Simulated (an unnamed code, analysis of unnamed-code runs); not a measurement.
# AlN (P6_3mc): C_N, q = −1

Aim: the structure, spin and electronic states of C_N in AlN (P6_3mc) with charge −1. The model is a cell of 128 host atoms with 1 N taken out and 1 C put in.

Method: plane-wave PAW DFT, LDA; relaxation and single points of a defect supercell at fixed charge in a uniform background, in the unnamed code.

## Step 1: The structure

The cell holds 128 atoms: 64 Al, 63 N and 1 C. Cell: a = 14.568 Å, b = 14.568 Å, c = 11.658 Å, α = 125.1°, β = 125.1°, γ = 94.5°. It derives from AlN (space group P6_3mc). Nearest the centre at fractional (0.553, 0.386, 0.500): C94 at 0.00 Å, Al117 at 1.88 Å, Al8 at 1.88 Å, Al86 at 1.88 Å, Al20 at 1.89 Å, N90 at 3.05 Å, N123 at 3.05 Å, N11 at 3.05 Å. The cell carries charge −1.

Screening for the image-charge correction: ε∞ = (4.50, 4.50, 4.73), ε0 = (8.21, 8.21, 9.77), from a response run on this crystal (DFPT, PBEsol) at that run's own cell.

The cell's shortest repeat is 11.7 Å.

## Step 2: Geometry, LDA

Each atom starts 0.05 Å or so off its site in a random direction: a symmetric start keeps its symmetry, and would miss off-centre moves and Jahn–Teller distortions. Forces are taken at the zone centre alone. The cell holds 1 electron more than the neutral one, with a uniform background that keeps it neutral on the whole.

qm1.relax_smeared/input.yaml

```yaml
crystal:
  lattice:
    - [-4.63315671, 2.67495427, 4.94327145]
    - [4.63315671, -2.67495427, 4.94327145]
    - [1.54438557, 2.67495427, -4.94327145]
  atoms:
    - { symbol: Al, position: [0.41517044, 0.08183711, 0.0] }
    - { symbol: Al, position: [0.41517044, 0.58183711, 0.5] }
    - { symbol: Al, position: [0.91517044, 0.08183711, 0.5] }
    - { symbol: Al, position: [0.91517044, 0.58183711, 0.0] }
    - { symbol: Al, position: [0.33183711, 0.16517044, 0.5] }
    - { symbol: Al, position: [0.33183711, 0.66517044, 0.0] }
    - { symbol: Al, position: [0.83183711, 0.16517044, 0.0] }
    - { symbol: Al, position: [0.83183711, 0.66517044, 0.5] }
    - { symbol: "N", position: [0.02282956, 0.35616289, 0.0] }
    - { symbol: "N", position: [0.02282956, 0.85616289, 0.5] }
    - { symbol: "N", position: [0.52282956, 0.35616289, 0.5] }
    - { symbol: "N", position: [0.52282956, 0.85616289, 0.0] }
    - { symbol: "N", position: [0.10616289, 0.27282956, 0.5] }
    - { symbol: "N", position: [0.10616289, 0.77282956, 0.0] }
    - { symbol: "N", position: [0.60616289, 0.27282956, 0.0] }
    - { symbol: "N", position: [0.60616289, 0.77282956, 0.5] }
  supercell: [2, 2, 2]
  defects: [{ substitution: { at: 93, symbol: C } }]
total_charge: -1
basis:
  ecutwfc: 420
  xc_grid: 2
hamiltonian:
  xc: lda
kpoints:
  mp_grid: { grid: [1, 1, 1] }
scf:
  occupations: { method: fermi_dirac, width: 0.01 }
  max_iter: 100
output:
  forces: true
  charged_corrections: { epsilon: [4.5, 4.5, 4.73], static_epsilon: [8.21, 8.21, 9.77] }
relax:
  f_tol: 0.01
  max_steps: 80
  random_displacement: { amplitude: 0.05, seed: 8 }
checkpoint:
  write: "../qm1.relax_smeared.run"
  compress: false
  write_wavefunctions: true
  write_every: 100000
```

The run is started by

```
$ dft run input.yaml --threads 4 --pin off --max-ram 7536MiB --backend cpu --events-out ev --progress --plain --runs-dir out
```

Numbers of over 12 decimals in the logs are rounded to 6 here.

What it wrote:

```text
[... repeated set-up lines and file paths are left out, and long positions are rounded to six places ...]
Engine: dft, x86_64-unknown-linux-gnu
Pseudopotentials: kind: paw
Pseudopotential: Al, paw, valence charge 3, recommended cutoff 420 eV (normal), Al.paw
Pseudopotential: N, paw, valence charge 5, recommended cutoff 420 eV (normal), N.paw
Pseudopotential: C, paw, valence charge 4, recommended cutoff 420 eV (normal), C.paw
Functional definition: SPW92
  exchange = slater_x
  correlation = pw_c
Crystal: 128 atoms, lattice volume = 1306.973 Å³
Basis set: ecut = 420 eV, 25531 PW (Γ), exchange–correlation on 200×200×160 points (8 copies of the dense FFT grid, shifted against one another)
Bands: 384, of which v1, the nominal top of the filled ones, is band 256 counted from 1 (255 counted from 0)
Symmetry: 1 space group operations
k-points: 1
Non-local potential: Al, projectors of the file, l = 0: 2, l = 1: 2, l = 2: 1
Non-local potential: N, projectors of the file, l = 0: 2, l = 1: 2, l = 2: 1
Non-local potential: C, projectors of the file, l = 0: 2, l = 1: 2, l = 2: 1
PAW form: soft (Blöchl's): semilocal exchange-correlation on the pseudo side does not see the compensation charge
PAW frozen core: Al, regenerated for the run's functional, and the local potential with it (the file was generated under x = pbe(κ = 0.804, μ = 0.219515), c = pbe(β = 0.066725))
PAW frozen core: N, regenerated for the run's functional, and the local potential with it (the file was generated under x = pbe(κ = 0.804, μ = 0.219515), c = pbe(β = 0.066725))
PAW frozen core: C, regenerated for the run's functional, and the local potential with it (the file was generated under x = pbe(κ = 0.804, μ = 0.219515), c = pbe(β = 0.066725))
PAW one-centre angular grid: Al, 110 points (default); XC on 64 Gauss nodes
PAW one-centre angular grid: N, 110 points (default); XC on 64 Gauss nodes
PAW one-centre angular grid: C, 110 points (default); XC on 64 Gauss nodes
Initial density: superposition of atomic densities (neutral atoms scaled as one to the charged cell's electrons: chi_scale 0, normalization atom), corrected by the library's trained network
Initial wavefunctions: pseudopotential atomic-orbital guess
Functional: x = slater, c = lda
SCF iter   1: F=—  HF=-56802.910842 eV  |F-HF|=—  |Δ(HF+E_count)|=         —  Δρ=1.07e-2  dr2=1.78e0  ethr=1.77e-3  ⟨swp⟩=6.0  Hψ=1754  notcnv=0  defer=57
preconditioner: auto → Resta (q_TF=auto, 2.334 Å⁻¹)  ε∞=4.2  [insulator: Δε(μ)=3.561 eV  Ē_g=13.008 eV  σ=0.010 eV  W_gap=1.00  n_scr=288 (ndim 8)  ℏωp=23.2 eV  f_vac=0.000  D(μ)=0.00/eV (n_scr^D=0)  ε∞_Penn≈4.2]
SCF iter   2: F=—  HF=-56802.373429 eV  |F-HF|=—  |Δ(HF+E_count)|=   5.37e-1  Δρ=3.26e-3  dr2=9.09e-2  ethr=3.48e-4  ⟨swp⟩=2.0  Hψ=599  notcnv=0  defer=121
SCF iter   3: F=—  HF=-56802.345263 eV  |F-HF|=—  |Δ(HF+E_count)|=   2.82e-2  Δρ=1.49e-3  dr2=2.13e-2  ethr=1.78e-5  ⟨swp⟩=2.0  Hψ=463  notcnv=0  defer=121
SCF iter   4: F=—  HF=-56802.336964 eV  |F-HF|=—  |Δ(HF+E_count)|=   8.30e-3  Δρ=1.87e-4  dr2=3.70e-4  ethr=4.16e-6  ⟨swp⟩=3.0  Hψ=525  notcnv=0  defer=121
SCF iter   5: F=—  HF=-56802.337800 eV  |F-HF|=—  |Δ(HF+E_count)|=   8.36e-4  Δρ=8.51e-5  dr2=1.03e-4  ethr=7.23e-8  ⟨swp⟩=2.0  Hψ=580  notcnv=0  defer=121
SCF iter   6: F=—  HF=-56802.337776 eV  |F-HF|=—  |Δ(HF+E_count)|=   2.43e-5  Δρ=2.06e-5  dr2=4.88e-6  ethr=2.01e-8  ⟨swp⟩=2.0  Hψ=495  notcnv=0  defer=121
SCF iter   7: F=-56802.337774 eV  HF=-56802.337775 eV  |F-HF|=2.88e-7  |Δ(HF+E_count)|=   9.83e-7  Δρ=6.52e-6  dr2=5.25e-7  ethr=4.88e-10  ⟨swp⟩=4.0  Hψ=903  notcnv=0
SCF 1 converged in 7 iterations: F = -56802.337774 eV  dr2 = 5.25e-7
  greatest PAW one-centre occupation: 0.785 electrons in one spin orbital (limit 2), on the N atom at site 91 (counted from 0), in its partial waves of l = 0
relax step   1: F+E_penalty+E_count = -56802.33777427 eV  Δ(F+E_penalty+E_count) = +0.000e0 eV  max|allowed force component| = 1.680e0 eV/Å  Δτ_max = 0.0000 Å  (7 SCF iters, dr2 threshold 2.50e-6 eV, accepted)
[... the SCF cycles and remarks between the steps are left out from here to the last step ...]
relax step   2: F+E_penalty+E_count = -56804.67257361 eV  Δ(F+E_penalty+E_count) = -2.335e0 eV  max|allowed force component| = 1.022e0 eV/Å  Δτ_max = 0.0572 Å  (6 SCF iters, dr2 threshold 1.00e-4 eV, accepted)
relax step   3: F+E_penalty+E_count = -56805.83885018 eV  Δ(F+E_penalty+E_count) = -1.166e0 eV  max|allowed force component| = 5.231e-2 eV/Å  Δτ_max = 0.0499 Å  (6 SCF iters, dr2 threshold 6.53e-5 eV, accepted)
relax step   4: F+E_penalty+E_count = -56805.84045015 eV  Δ(F+E_penalty+E_count) = -1.600e-3 eV  max|allowed force component| = 2.144e-2 eV/Å  Δτ_max = 0.0072 Å  (6 SCF iters, dr2 threshold 1.71e-7 eV, accepted)
relax step   5: F+E_penalty+E_count = -56805.84010039 eV  Δ(F+E_penalty+E_count) = +3.498e-4 eV  max|allowed force component| = 1.352e-2 eV/Å  Δτ_max = 0.0033 Å  (5 SCF iters, rejected (line search))
SCF iter   1: F=—  HF=-56805.840099 eV  |F-HF|=—  |Δ(HF+E_count)|=         —  Δρ=2.29e-4  dr2=8.18e-4  ethr=1.65e-6  ⟨swp⟩=4.0  Hψ=883  notcnv=0  defer=121
SCF iter   2: F=—  HF=-56805.839855 eV  |F-HF|=—  |Δ(HF+E_count)|=   2.45e-4  Δρ=1.25e-4  dr2=2.33e-4  ethr=1.60e-7  ⟨swp⟩=2.0  Hψ=444  notcnv=0  defer=121
SCF iter   3: F=—  HF=-56805.839779 eV  |F-HF|=—  |Δ(HF+E_count)|=   7.51e-5  Δρ=1.63e-5  dr2=2.26e-6  ethr=4.56e-8  ⟨swp⟩=2.0  Hψ=456  notcnv=0  defer=121
SCF iter   4: F=—  HF=-56805.840679 eV  |F-HF|=—  |Δ(HF+E_count)|=   8.99e-4  Δρ=8.66e-6  dr2=9.07e-7  ethr=4.42e-10  ⟨swp⟩=2.0  Hψ=519  notcnv=0  defer=121
SCF iter   5: F=-56805.840678 eV  HF=-56805.840678 eV  |F-HF|=8.08e-10  |Δ(HF+E_count)|=   2.14e-7  Δρ=1.39e-6  dr2=1.24e-8  ethr=1.95e-11  ⟨swp⟩=2.0  Hψ=1154  notcnv=0
SCF 6 converged in 5 iterations: F = -56805.840678 eV  dr2 = 1.24e-8
relax step   6: F+E_penalty+E_count = -56805.84067845 eV  Δ(F+E_penalty+E_count) = -2.283e-4 eV  max|allowed force component| = 3.004e-3 eV/Å  Δτ_max = 0.0016 Å  (5 SCF iters, accepted)
NSCF: frozen V_eff on 1 k-points
the band table was solved once a step of the walk had ended and its energy, with any forces and stress, was formed, with the checks that follow a solve (1805 applications of the Hamiltonian). They found nothing against the state; [...]
SCF converged after 5 iterations
Free energy (F): -56805.840678 eV
Harris-Foulkes:  -56805.840678 eV  (|F-HF|=8.08e-10)
Internal energy: -56805.840678 eV  (E = F + TS)
E sigma→0 (E₀):  -56805.840678 eV
Fermi energy:    9.727619 eV
--- Per-component energies (eV) ---
  E_band       = 963.123566
  E_kinetic    = 10209.310152
  E_local      = -14153.761346  (includes V_loc(G=0)·N_el)
  E_nonlocal   = 3672.801772
  E_hartree    = 4856.671839
  E_xc         = -6453.275350
  E_vxc        = -6903.001271  (∫ρ·V_xc dr)
  E_paw        = -35951.203399  (= ΣΔE_a)
  E_vpaw       = -1575.574885  (= ΣTr[D̂ρ^β])
  E_aug_tail   = 0.005759  (compensation charges beyond the density's cutoff)
  E_ewald      = -18995.061571
  E_core_change = 8.671465  (= ΣΔE_core)
  E_smearing   = -0.000000  (= −TS)
  E_closure    = 0.000000  (closes the sum)
  E_deformation_potential = -17.577139  (in the stress; not in F)
  Σ components = -56805.840678   (vs F -56805.840678, Δ=0.00e0)
--- Forces (eV/Å), atoms counted from 1 ---
  atom   1  Al    -0.00004222     0.00097224     0.00008421
  atom   2  Al    -0.00143226     0.00056001    -0.00063127
  [... 5 atoms left out ...]
  atom   8  Al     0.00005786    -0.00067793     0.00074550
  [... 2 atoms left out ...]
  atom  11  N      0.00035377    -0.00147109    -0.00118329
  [... 8 atoms left out ...]
  atom  20  Al    -0.00048347     0.00047979     0.00167403
  [... 53 atoms left out ...]
  atom  74  N     -0.00057055     0.00009122     0.00027793
  [... 11 atoms left out ...]
  atom  86  Al     0.00015432    -0.00002192     0.00083844
  [... 3 atoms left out ...]
  atom  90  N      0.00080600     0.00005663    -0.00043726
  [... 1 atom left out ...]
  atom  92  N     -0.00077553     0.00028081    -0.00024965
  [... 1 atom left out ...]
  atom  94  C      0.00054621    -0.00133598    -0.00300440
  [... 22 atoms left out ...]
  atom 117  Al     0.00175740     0.00100209     0.00190787
  [... 5 atoms left out ...]
  atom 123  N     -0.00103240    -0.00000996     0.00048372
  [... 5 atoms left out ...]
  max |Σ_I F_I| component: 2.32e-5 eV/Å
--- Charged-cell corrections in eV (Makov–Payne, q = -1.000 e, ε = [8.210, 8.210, 9.770]) ---
  F (periodic)     = -56805.840678  (uncorrected; the corrections below are reported, never added to it)
  E_corr1          = +0.217697  (monopole, q²α_M/2ε̄L, of the cell on which ε is isotropic)
  F Makov-Payne    = -56805.622981  (F + E_corr1; no measured alignment; for a localised charge, not one spread in a band: unchecked)
  no potential alignment in this run, which stands beside a crystal: run the host's input off dft write-host-input, and read the two finished runs by dft place-levels (neither reads a slab, a wire or a sheet, whose cell leaves a vacuum)
--- Band table (eV) ---
  k-point 0: bands = ["-8.0752", "-7.3022", "-7.2881", "-7.1625", [... 376 left out ...] "17.4613", "17.4701", "17.7957", "17.9375"]
--- Relaxed structure (6 steps of the walk, 5 accepted, 0 SCFs on fresh bases) ---
  F+E_penalty+E_count = -56805.84067845 eV   max|allowed force component| = 3.004e-3 eV/Å
  atoms:
    - { symbol: Al, position: [0.207928, 0.041545, 0.000656] }
    - { symbol: Al, position: [0.208595, 0.290514, 0.249479] }
    [... 5 atoms left out ...]
    - { symbol: Al, position: [0.415856, 0.332142, 0.248565] }
    [... 2 atoms left out ...]
    - { symbol: N, position: [0.258806, 0.175883, 0.247854] }
    [... 8 atoms left out ...]
    - { symbol: Al, position: [0.459012, 0.291868, 0.499461] }
    [... 53 atoms left out ...]
    - { symbol: N, position: [0.509576, 0.427659, 0.244511] }
    [... 11 atoms left out ...]
    - { symbol: Al, position: [0.666966, 0.332360, 0.499450] }
    [... 3 atoms left out ...]
    - { symbol: N, position: [0.510407, 0.427481, 0.751067] }
    [... 1 atom left out ...]
    - { symbol: N, position: [0.764911, 0.427806, 0.499466] }
    [... 1 atom left out ...]
    - { symbol: C, position: [0.555135, 0.387630, 0.499447] }
    [... 22 atoms left out ...]
    - { symbol: Al, position: [0.666736, 0.583012, 0.750331] }
    [... 5 atoms left out ...]
    - { symbol: N, position: [0.764513, 0.682599, 0.754398] }
    [... 5 atoms left out ...]
```

Run time: 41 s. Hardware: 4 threads of Intel Xeon Platinum 8488C (Sapphire Rapids), shared host; peak memory 1.9 GiB.

Relaxation path:

| step | energy less that of the first step (eV) | largest force component (eV/Å) |
| --- | --- | --- |
| 1 | 0.0000 | 1.6802 |
| 2 | -2.3348 | 1.0222 |
| 3 | -3.5011 | 0.0523 |
| 4 | -3.5027 | 0.0214 |
| 5 | -3.5023 | 0.0135 |
| 6 | -3.5029 | 0.0030 |

Relaxation step 5 was tried and not accepted.

The atoms that moved most (Å, from the sites as typed, ahead of the random displacement, the mean shift of all atoms taken out):

| atom | dx | dy | dz | length |
| --- | --- | --- | --- | --- |
| Al113 | 0.001 | -0.001 | -0.072 | 0.072 |
| N92 | -0.030 | 0.018 | 0.036 | 0.050 |
| N74 | 0.002 | -0.037 | 0.030 | 0.048 |
| N123 | 0.033 | 0.016 | 0.030 | 0.048 |
| C94 | -0.003 | 0.002 | 0.036 | 0.036 |
| N96 | -0.025 | 0.025 | 0.004 | 0.036 |
| N77 | -0.035 | 0.009 | 0.004 | 0.036 |
| N15 | -0.012 | -0.031 | -0.001 | 0.033 |

The largest force component ends at 0.0030 eV/Å, within the tolerance of 0.01 eV/Å. The energy fell by 3.50 eV, counted from the randomly displaced start.

Neighbours of C94 at the end:

| atom | distance (Å) |
| --- | --- |
| Al86 | 1.873 |
| Al117 | 1.874 |
| Al8 | 1.874 |
| Al20 | 1.897 |
| Al113 | 2.946 |
| N123 | 3.066 |
| N92 | 3.066 |
| N74 | 3.066 |
| N89 | 3.107 |
| N11 | 3.109 |
| N90 | 3.109 |
| N77 | 3.120 |
| N96 | 3.120 |
| N111 | 3.122 |
| N15 | 3.122 |
| N16 | 3.123 |

(Part 1 of 2 ends here.)

[Logs are printed without paths, hosts, clocks, repeated set-up lines and the standing remarks that a program may print on its own settings, such as how far it seeks lower states.]

[Hosts, paths, dates, database ids (printed as entryN), source tags and the programs' standing remarks are cut or masked in the printed files.]

[A defect's name tells the site on which it was built; relaxed atoms can leave that site.]

[For some hosts the program warned that the k-mesh of the response run may be too coarse for force constants and the static dielectric constant; such warnings are not shown here.]
